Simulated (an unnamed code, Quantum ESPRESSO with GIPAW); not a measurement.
# From a field gradient to a quadrupolar line: 17O in CH5NO2

A plane-wave PAW calculation (PBEsol, the unnamed code) gives this electric field gradient, in 10²¹ V/m² and Cartesian axes, at one O site of CH5NO2 (atom 1; bound to C; site symmetry 1):

```
      2.9891       -2.8184        3.3217
     -2.8184       -9.3342        4.8941
      3.3217        4.8941        6.3451
```

17O has spin 5/2, Q = -0.02558 barn and |γ|/2π = 5.7742 MHz/T. The cell is the Pc form of a database entry, atoms relaxed, static and at 0 K. The PAW files were made for PBE.

**Task.** Find C_Q, η_Q and ν_Q, and the shift and width of the central transition under fast MAS at 9.4 T and 14.1 T.

1. The tensor is symmetric and traceless. Its eigenvalues, ordered by size, are V_xx = 2.7838, V_yy = 8.8687 and V_zz = -11.6524.

2. η_Q = (V_xx − V_yy)/V_zz = 0.522.

3. C_Q = eQV_zz/h. One unit of 10²¹ V/m² with one barn gives 24.18 MHz, so C_Q = 24.18 × −0.02558 × −11.6524 = 7.207 MHz. A spectrum shows its size, not its sign.

4. ν_Q = 3C_Q/[2I(2I−1)] = 1.081 MHz in size, and P_Q = |C_Q|√(1 + η²/3) = 7.528 MHz.

5. The resonances lie at ν0 = 54.28 and 81.42 MHz, so ν_Q/ν0 is 0.020 at most and second order holds. The centre of gravity moves by δ_Q = −(3/40)(P_Q/ν0)² F × 10⁶ ppm, with F = [I(I+1) − 3/4]/[I²(2I−1)²] = 0.08: -115 ppm at 9.4 T and -51.3 ppm at 14.1 T.

6. Summing the second-order term over orientations gives a full width of 268 ppm (15 kHz) and 119 ppm (9.7 kHz). In ppm both fall as 1/B²: (9.4/14.1)² = 0.444. The spinning rate must pass the static width for this shape to show cleanly.

Cost of the run (unnamed code, SCF and fields at the nuclei, PBEsol, H5CNO2, 18 atoms, k-mesh 5×4×2, cutoff 420 eV): 3 s of wall time on 4 threads of Arm Neoverse V1, shared host.

[Banner, clock, file and message-heading lines were taken out of the pw.x and gipaw.x logs.]

[Logs are printed without paths, hosts, clocks, repeated set-up lines and the standing remarks that a program may print on its own settings, such as how far it seeks lower states.]

[Hosts, paths, dates, database ids (printed as entryN), source tags and the programs' standing remarks are cut or masked in the printed files.]

[This study's Quantum ESPRESSO runs used a patched development version (8.0dev).]
